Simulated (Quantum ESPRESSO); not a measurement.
# CeO2: band edges, effective masses and transport, part 4 of 6

How do electrons and holes move in CeO2? Find the band edges, their curvature and the transport coefficients against doping.

Quantum ESPRESSO 7.5; DFT PBE, scalar-relativistic, plane waves, SSSP efficiency pseudopotentials.

So far, gap on the ground-state mesh (eV): step 2 (a first look on a coarse mesh) 2.07; step 3 (relaxing the structure) 1.86. The relaxed cell has a = 5.469 Å (conventional setting).

## 5. Bands over the whole zone

Transport needs the bands over the whole zone. They are solved at fixed density on 18×18×18 points, with empty bands.

Contents of nscf.in:

```
&CONTROL
  verbosity = 'high'
  calculation = 'nscf'
  prefix      = 'x'
  outdir      = './tmp'
  pseudo_dir  = './pseudo'
/
&SYSTEM
  nbnd = 21
  ibrav       = 0
  nat         = 3
  ntyp        = 2
  ecutwfc     = 60.0
  ecutrho     = 480.0
  occupations = 'fixed'
/
&ELECTRONS
  diago_full_acc = .true.
  diago_thr_init = 1.0d-9
  conv_thr         = 1.0d-12
  mixing_beta      = 0.7
  electron_maxstep = 100
/
ATOMIC_SPECIES
 Ce    140.1160  Ce.upf
 O      15.9990  O.upf
CELL_PARAMETERS angstrom
     0.000000000    2.734459439    2.734459439
     2.734459439    0.000000000    2.734459439
     2.734459439    2.734459439    0.000000000
ATOMIC_POSITIONS crystal
 Ce     0.000000000   0.000000000   0.000000000
 O      0.250000000   0.250000000   0.250000000
 O      0.750000000   0.750000000   0.750000000
K_POINTS automatic
 18 18 18 0 0 0
```

Launch:

```console
OMP_NUM_THREADS=1 mpirun -n 4 pw.x -nk 4 -in nscf.in > nscf.out
```

The program printed:

```text
[banner, memory and clock lines left out]
Program PWSCF v.7.5

     file Ce.upf: wavefunction(s)  6S 0P 5D 0D 4F 0F renormalized
     file O.upf: wavefunction(s)  2P renormalized

     Atomic positions and unit cell read from directory:
     ./tmp/x.save/

     Message from routine setup:
     using ibrav=0 with symmetry is DISCOURAGED, use correct ibrav instead

     G-vector sticks info

     bravais-lattice index     =            0
     lattice parameter (alat)  =       7.3078  a.u.
     unit-cell volume          =     275.9568 (a.u.)^3
     number of atoms/cell      =            3
     number of atomic types    =            2
     number of electrons       =        24.00
     number of Kohn-Sham states=           21
     kinetic-energy cutoff     =      60.0000  Ry
     charge density cutoff     =     480.0000  Ry
     Exchange-correlation= SLA  PW   PBX  PBC
                           (   1   4   3   4   0   0   0)

     celldm(1)=   7.307778  celldm(2)=   0.000000  celldm(3)=   0.000000
     celldm(4)=   0.000000  celldm(5)=   0.000000  celldm(6)=   0.000000

     crystal axes: (cart. coord. in units of alat)
               a(1) = (   0.000000   0.707107   0.707107 )
               a(2) = (   0.707107   0.000000   0.707107 )
               a(3) = (   0.707107   0.707107   0.000000 )

     reciprocal axes: (cart. coord. in units 2 pi/alat)
               b(1) = ( -0.707107  0.707107  0.707107 )
               b(2) = (  0.707107 -0.707107  0.707107 )
               b(3) = (  0.707107  0.707107 -0.707107 )

     PseudoPot. # 1 for Ce read from file:
     ./pseudo/Ce.upf
     Pseudo is Projector augmented-wave + core cor, Zval = 12.0
     Shape of augmentation charge: BESSEL
     Using radial grid of 1102 points,  8 beta functions with:
                l(1) =   0
                l(2) =   0
                l(3) =   1
                l(4) =   1
                l(5) =   2
                l(6) =   2
                l(7) =   3
                l(8) =   3
     Q(r) pseudized with 0 coefficients

     PseudoPot. # 2 for O  read from file:
     ./pseudo/O.upf
     Pseudo is Projector augmented-wave + core cor, Zval =  6.0
     Shape of augmentation charge: BESSEL
     Using radial grid of 1095 points,  4 beta functions with:
                l(1) =   0
                l(2) =   0
                l(3) =   1
                l(4) =   1
     Q(r) pseudized with 0 coefficients

     atomic species   valence    mass     pseudopotential
     Ce               12.00   140.11600     Ce( 1.00)
     O                 6.00    15.99900     O ( 1.00)

     48 Sym. Ops., with inversion, found

   Cartesian axes

     site n.     atom                  positions (alat units)
         1        Ce     tau(   1) = (   0.0000000   0.0000000   0.0000000  )
         2        O      tau(   2) = (   0.3535534   0.3535534   0.3535534  )
         3        O      tau(   3) = (   1.0606602   1.0606602   1.0606602  )

   Crystallographic axes

     site n.     atom                  positions (cryst. coord.)
         1        Ce     tau(   1) = (  0.0000000  0.0000000  0.0000000  )
         2        O      tau(   2) = (  0.2500000  0.2500000  0.2500000  )
         3        O      tau(   3) = (  0.7500000  0.7500000  0.7500000  )

     number of k points=   195
                       cart. coord. in units 2pi/alat
        k(    1) = (   0.0000000   0.0000000   0.0000000), wk =   0.0003429
        k(    2) = (   0.0392837   0.0392837  -0.0392837), wk =   0.0027435
        k(    3) = (   0.0785674   0.0785674  -0.0785674), wk =   0.0027435
        k(    4) = (   0.1178511   0.1178511  -0.1178511), wk =   0.0027435
        k(    5) = (   0.1571348   0.1571348  -0.1571348), wk =   0.0027435
        k(    6) = (   0.1964186   0.1964186  -0.1964186), wk =   0.0027435
        [...]

                       cryst. coord.
        k(    1) = (   0.0000000   0.0000000   0.0000000), wk =   0.0003429
        k(    2) = (  -0.0000000  -0.0000000   0.0555556), wk =   0.0027435
        k(    3) = (  -0.0000000  -0.0000000   0.1111111), wk =   0.0027435
        k(    4) = (   0.0000000   0.0000000   0.1666667), wk =   0.0027435
        k(    5) = (  -0.0000000  -0.0000000   0.2222222), wk =   0.0027435
        k(    6) = (  -0.0000000  -0.0000000   0.2777778), wk =   0.0027435
        [...]

     Dense  grid:    48869 G-vectors     FFT dimensions: (  54,  54,  54)

     Smooth grid:    17261 G-vectors     FFT dimensions: (  40,  40,  40)

     Dynamical RAM for                 wfc:       0.69 MB

     Dynamical RAM for     wfc (w. buffer):       0.69 MB

     Dynamical RAM for           str. fact:       1.49 MB

     Dynamical RAM for           local pot:       0.00 MB

     Dynamical RAM for          nlocal pot:       1.59 MB

     Dynamical RAM for                qrad:       8.44 MB

     Dynamical RAM for          rho,v,vnew:       5.84 MB

     Dynamical RAM for           G-vectors:       2.93 MB

     Dynamical RAM for          h,s,v(r/c):       0.08 MB

     Dynamical RAM for          <psi|beta>:       0.02 MB

     Dynamical RAM for                 psi:       1.39 MB

     Dynamical RAM for                hpsi:       1.39 MB

     Dynamical RAM for                spsi:       1.39 MB

     Dynamical RAM for      wfcinit/wfcrot:       1.40 MB

     Dynamical RAM for           addusdens:     104.39 MB

     The potential is recalculated from file :
     ./tmp/x.save/charge-density

     Starting wfcs are   40 randomized atomic wfcs
     Checking if some PAW data can be deallocated...
       PAW data deallocated on    2 nodes for type:  1
       PAW data deallocated on    2 nodes for type:  2

     Band Structure Calculation
     Davidson diagonalization with overlap

     Computing kpt #:     1  of    49 on this pool

     Computing kpt #:     2  of    49 on this pool

     Computing kpt #:     3  of    49 on this pool

     Computing kpt #:     4  of    49 on this pool

     Computing kpt #:     5  of    49 on this pool

     Computing kpt #:     6  of    49 on this pool

     Computing kpt #:     7  of    49 on this pool

     Computing kpt #:     8  of    49 on this pool

     Computing kpt #:     9  of    49 on this pool

     Computing kpt #:    10  of    49 on this pool

     Computing kpt #:    11  of    49 on this pool

     Computing kpt #:    12  of    49 on this pool

     Computing kpt #:    13  of    49 on this pool

     Computing kpt #:    14  of    49 on this pool

     Computing kpt #:    15  of    49 on this pool

     Computing kpt #:    16  of    49 on this pool

[...]
Computing kpt #:    42  of    49 on this pool

     Computing kpt #:    43  of    49 on this pool

     Computing kpt #:    44  of    49 on this pool

     Computing kpt #:    45  of    49 on this pool

     Computing kpt #:    46  of    49 on this pool

     Computing kpt #:    47  of    49 on this pool

     Computing kpt #:    48  of    49 on this pool

     Computing kpt #:    49  of    49 on this pool

     ethr =  1.00E-09,  avg # of iterations = 28.9

     End of band structure calculation

          k = 0.0000 0.0000 0.0000 (  2109 PWs)   bands (ev):

   -22.0292  -5.8002  -4.8433  -4.2041  -4.2041  -4.2041   6.7688   6.7688
     6.7688   9.9002   9.9002   9.9002  12.6161  12.6161  12.6161  12.8389
    13.2442  13.2442  13.2442  16.4941  16.4941

          k = 0.0393 0.0393-0.0393 (  2130 PWs)   bands (ev):

   -22.0239  -5.9285  -4.8645  -4.2109  -4.2109  -4.0735   6.7973   6.7973
     6.8456   9.8696   9.8883   9.8883  12.6137  12.6137  12.6164  12.8428
    13.2147  13.2238  13.2238  16.5392  16.5392

          k = 0.0786 0.0786-0.0786 (  2139 PWs)   bands (ev):

   -22.0086  -6.2214  -4.9367  -4.2305  -4.2305  -3.7603   6.8792   6.8792
     7.0658   9.7869   9.8551   9.8551  12.6060  12.6060  12.6171  12.8547
    13.1348  13.1730  13.1730  16.6596  16.6596

          k = 0.1179 0.1179-0.1179 (  2151 PWs)   bands (ev):

   -21.9849  -6.5641  -5.0512  -4.2602  -4.2602  -3.3762   7.0033   7.0033
     7.4001   9.6737   9.8080   9.8080  12.5913  12.5913  12.6182  12.8714
    13.0253  13.1152  13.1152  16.8193  16.8193

     [... levels at further points cut ...]
          k =-0.7071 0.3143-0.0000 (  2180 PWs)   bands (ev):

   -21.7868  -7.5030  -7.1638  -4.7652  -2.7521  -2.2459   7.5578   8.3088
     9.3970   9.4715   9.7877   9.8513  12.3842  12.4820  12.4921  12.6828
    12.7539  12.7585  13.4689  16.6913  17.9677

     highest occupied, lowest unoccupied level (ev):    10.4663   12.3163

     XML data file, pseudopotentials, collected wavefunctions
```

Elapsed: 24 s, on 4 MPI ranks of Intel Xeon Platinum 8488C (Sapphire Rapids), shared host; peak memory 0.18 GiB; 93 s of CPU time.

Numbers from this step:

```yaml
gap_on_the_band_mesh: 1.85 eV
```

## 6. Bands along a path

The levels are followed along a path through the zone.

A path through the symmetry points, for the eye.

bands.in, as its differences from nscf.in of step 5:

```diff
@@ -2,3 +2,3 @@
   verbosity = 'high'
-  calculation = 'nscf'
+  calculation = 'bands'
   prefix      = 'x'
@@ -34,3 +34,12 @@
  O      0.750000000   0.750000000   0.750000000
-K_POINTS automatic
- 18 18 18 0 0 0
+K_POINTS crystal
+ 50
+   0.000000000  0.000000000  0.000000000 1
+   0.062500000  0.000000000  0.062500000 1
+   0.125000000  0.000000000  0.125000000 1
+   0.187500000  0.000000000  0.187500000 1
+   0.250000000  0.000000000  0.250000000 1
+   0.312500000  0.000000000  0.312500000 1
+   0.375000000  0.000000000  0.375000000 1
+   0.437500000  0.000000000  0.437500000 1
+      [... 42 more points cut here ...]
```

Launch:

```console
OMP_NUM_THREADS=1 mpirun -n 4 pw.x -nk 4 -in bands.in > bands.out
```

The program printed:

```text
[banner, memory and clock lines left out]
Program PWSCF v.7.5

     file Ce.upf: wavefunction(s)  6S 0P 5D 0D 4F 0F renormalized
     file O.upf: wavefunction(s)  2P renormalized

     Atomic positions and unit cell read from directory:
     ./tmp/x.save/

     Message from routine setup:
     using ibrav=0 with symmetry is DISCOURAGED, use correct ibrav instead

     G-vector sticks info

     bravais-lattice index     =            0
     lattice parameter (alat)  =       7.3078  a.u.
     unit-cell volume          =     275.9568 (a.u.)^3
     number of atoms/cell      =            3
     number of atomic types    =            2
     number of electrons       =        24.00
     number of Kohn-Sham states=           21
     kinetic-energy cutoff     =      60.0000  Ry
     charge density cutoff     =     480.0000  Ry
     Exchange-correlation= SLA  PW   PBX  PBC
                           (   1   4   3   4   0   0   0)

     celldm(1)=   7.307778  celldm(2)=   0.000000  celldm(3)=   0.000000
     celldm(4)=   0.000000  celldm(5)=   0.000000  celldm(6)=   0.000000

     crystal axes: (cart. coord. in units of alat)
               a(1) = (   0.000000   0.707107   0.707107 )
               a(2) = (   0.707107   0.000000   0.707107 )
               a(3) = (   0.707107   0.707107   0.000000 )

     reciprocal axes: (cart. coord. in units 2 pi/alat)
               b(1) = ( -0.707107  0.707107  0.707107 )
               b(2) = (  0.707107 -0.707107  0.707107 )
               b(3) = (  0.707107  0.707107 -0.707107 )

     PseudoPot. # 1 for Ce read from file:
     ./pseudo/Ce.upf
     Pseudo is Projector augmented-wave + core cor, Zval = 12.0
     Shape of augmentation charge: BESSEL
     Using radial grid of 1102 points,  8 beta functions with:
                l(1) =   0
                l(2) =   0
                l(3) =   1
                l(4) =   1
                l(5) =   2
                l(6) =   2
                l(7) =   3
                l(8) =   3
     Q(r) pseudized with 0 coefficients

     PseudoPot. # 2 for O  read from file:
     ./pseudo/O.upf
     Pseudo is Projector augmented-wave + core cor, Zval =  6.0
     Shape of augmentation charge: BESSEL
     Using radial grid of 1095 points,  4 beta functions with:
                l(1) =   0
                l(2) =   0
                l(3) =   1
                l(4) =   1
     Q(r) pseudized with 0 coefficients

     atomic species   valence    mass     pseudopotential
     Ce               12.00   140.11600     Ce( 1.00)
     O                 6.00    15.99900     O ( 1.00)

     48 Sym. Ops., with inversion, found

   Cartesian axes

     site n.     atom                  positions (alat units)
         1        Ce     tau(   1) = (   0.0000000   0.0000000   0.0000000  )
         2        O      tau(   2) = (   0.3535534   0.3535534   0.3535534  )
         3        O      tau(   3) = (   1.0606602   1.0606602   1.0606602  )

   Crystallographic axes

     site n.     atom                  positions (cryst. coord.)
         1        Ce     tau(   1) = (  0.0000000  0.0000000  0.0000000  )
         2        O      tau(   2) = (  0.2500000  0.2500000  0.2500000  )
         3        O      tau(   3) = (  0.7500000  0.7500000  0.7500000  )

     number of k points=    50
                       cart. coord. in units 2pi/alat
        k(    1) = (   0.0000000   0.0000000   0.0000000), wk =   0.0400000
        k(    2) = (   0.0000000   0.0883883   0.0000000), wk =   0.0400000
        k(    3) = (   0.0000000   0.1767767   0.0000000), wk =   0.0400000
        k(    4) = (  -0.0000000   0.2651650   0.0000000), wk =   0.0400000
        k(    5) = (   0.0000000   0.3535534   0.0000000), wk =   0.0400000
        k(    6) = (   0.0000000   0.4419417  -0.0000000), wk =   0.0400000
        [...]

                       cryst. coord.
        k(    1) = (   0.0000000   0.0000000   0.0000000), wk =   0.0400000
        k(    2) = (   0.0625000   0.0000000   0.0625000), wk =   0.0400000
        k(    3) = (   0.1250000   0.0000000   0.1250000), wk =   0.0400000
        k(    4) = (   0.1875000   0.0000000   0.1875000), wk =   0.0400000
        k(    5) = (   0.2500000   0.0000000   0.2500000), wk =   0.0400000
        k(    6) = (   0.3125000   0.0000000   0.3125000), wk =   0.0400000
        [...]

     Dense  grid:    48869 G-vectors     FFT dimensions: (  54,  54,  54)

     Smooth grid:    17261 G-vectors     FFT dimensions: (  40,  40,  40)

     Dynamical RAM for                 wfc:       0.69 MB

     Dynamical RAM for     wfc (w. buffer):       0.69 MB

     Dynamical RAM for           str. fact:       1.49 MB

     Dynamical RAM for           local pot:       0.00 MB

     Dynamical RAM for          nlocal pot:       1.59 MB

     Dynamical RAM for                qrad:       8.44 MB

     Dynamical RAM for          rho,v,vnew:       5.84 MB

     Dynamical RAM for           G-vectors:       2.93 MB

     Dynamical RAM for          h,s,v(r/c):       0.08 MB

     Dynamical RAM for          <psi|beta>:       0.02 MB

     Dynamical RAM for                 psi:       1.39 MB

     Dynamical RAM for                hpsi:       1.39 MB

     Dynamical RAM for                spsi:       1.39 MB

     Dynamical RAM for      wfcinit/wfcrot:       1.40 MB

     Dynamical RAM for           addusdens:     104.39 MB

     The potential is recalculated from file :
     ./tmp/x.save/charge-density

     Starting wfcs are   40 randomized atomic wfcs
     Checking if some PAW data can be deallocated...
       PAW data deallocated on    2 nodes for type:  1
       PAW data deallocated on    2 nodes for type:  2

     Band Structure Calculation
     Davidson diagonalization with overlap

     Computing kpt #:     1  of    13 on this pool

     Computing kpt #:     2  of    13 on this pool

     Computing kpt #:     3  of    13 on this pool

     Computing kpt #:     4  of    13 on this pool

     Computing kpt #:     5  of    13 on this pool

     Computing kpt #:     6  of    13 on this pool

     Computing kpt #:     7  of    13 on this pool

     Computing kpt #:     8  of    13 on this pool

     Computing kpt #:     9  of    13 on this pool

     Computing kpt #:    10  of    13 on this pool

     Computing kpt #:    11  of    13 on this pool

     Computing kpt #:    12  of    13 on this pool

     Computing kpt #:    13  of    13 on this pool

     ethr =  1.00E-09,  avg # of iterations = 29.5

     End of band structure calculation

          k = 0.0000 0.0000 0.0000 (  2109 PWs)   bands (ev):

   -22.0292  -5.8002  -4.8433  -4.2041  -4.2041  -4.2041   6.7688   6.7688
     6.7688   9.9002   9.9002   9.9002  12.6161  12.6161  12.6161  12.8389
    13.2442  13.2442  13.2442  16.4941  16.4941

          k = 0.0000 0.0884 0.0000 (  2137 PWs)   bands (ev):

   -22.0203  -6.0062  -4.8742  -4.2263  -4.2263  -3.9776   6.8291   6.8291
     6.8749   9.7489   9.9299   9.9299  12.6035  12.6188  12.6188  12.8457
    13.1666  13.2257  13.2257  16.5567  16.5785

          k = 0.0000 0.1768 0.0000 (  2149 PWs)   bands (ev):

   -21.9947  -6.4308  -4.9602  -4.2886  -4.2886  -3.4930   7.0057   7.0057
     7.1815   9.3338  10.0103  10.0103  12.5693  12.6258  12.6258  12.8680
    13.0054  13.1713  13.1713  16.7380  16.7500

          k =-0.0000 0.2652 0.0000 (  2157 PWs)   bands (ev):

   -21.9562  -6.8859  -5.0842  -4.3797  -4.3797  -2.9434   7.2862   7.2862
     7.6532   8.7548  10.1156  10.1156  12.5217  12.6331  12.6331  12.8552
    12.9113  13.0872  13.0872  16.8533  17.0188

     [... levels at further points cut ...]
          k = 0.0000 0.7071 0.0000 (  2200 PWs)   bands (ev):

   -21.7871  -8.1264  -5.5606  -4.7424  -4.7424  -1.2153   6.6799   9.2686
     9.2686   9.7278   9.7278   9.8968  12.3549  12.4407  12.4407  12.5911
    12.9125  12.9125  13.5222  16.0796  18.4498

     XML data file, pseudopotentials, collected wavefunctions
```

It took 8.2 s on 4 MPI ranks; peak memory 0.18 GiB.

Electronic bands along the path, in eV, zero at the Fermi or highest occupied level of the dense run; v1 is the highest filled band, c1 the lowest empty one:

| point | v4 | v3 | v2 | v1 | c1 | c2 | c3 | c4 |
| --- | --- | --- | --- | --- | --- | --- | --- | --- |
| Γ | -3.70 | -0.57 | -0.57 | -0.57 | 2.15 | 2.15 | 2.15 | 2.37 |
| halfway | -2.34 | -2.23 | -0.26 | -0.26 | 2.00 | 2.16 | 2.16 | 2.28 |
| X | -1.20 | -0.74 | -0.74 | -0.57 | 1.89 | 1.97 | 1.97 | 2.12 |
| halfway | -1.22 | -0.91 | -0.64 | -0.56 | 1.94 | 1.96 | 1.98 | 2.12 |
| U | -1.34 | -1.27 | -0.70 | -0.30 | 1.93 | 2.01 | 2.05 | 2.13 |
| jump to K | -1.34 | -1.27 | -0.70 | -0.30 | 1.93 | 2.01 | 2.05 | 2.13 |
| halfway | -2.08 | -1.47 | -1.10 | -0.14 | 2.01 | 2.10 | 2.18 | 2.36 |
| Γ | -3.70 | -0.57 | -0.57 | -0.57 | 2.15 | 2.15 | 2.15 | 2.37 |
| halfway | -2.45 | -0.96 | -0.73 | -0.73 | 2.09 | 2.09 | 2.15 | 2.32 |
| L | -1.25 | -1.18 | -0.77 | -0.77 | 1.85 | 2.02 | 2.02 | 2.16 |
| halfway | -2.04 | -1.04 | -0.87 | -0.21 | 1.89 | 2.01 | 2.10 | 2.15 |
| W | -1.03 | -1.03 | -0.68 | -0.62 | 1.92 | 2.02 | 2.02 | 2.25 |
| halfway | -1.16 | -0.84 | -0.71 | -0.59 | 1.95 | 1.98 | 1.99 | 2.13 |
| X | -1.20 | -0.74 | -0.74 | -0.57 | 1.89 | 1.97 | 1.97 | 2.12 |

The path shows an indirect gap of 1.85 eV (valence top between K and Γ, conduction bottom at L). The least direct gap is 1.93 eV.

[end of part 4 of 6]

[Launcher and loader lines and one remark on files are left out of these logs.]

[Logs are printed without paths, hosts, clocks, repeated set-up lines and the standing remarks that a program may print on its own settings, such as how far it seeks lower states.]

[Hosts, paths, dates, database ids (printed as entryN), source tags and the programs' standing remarks are cut or masked in the printed files.]
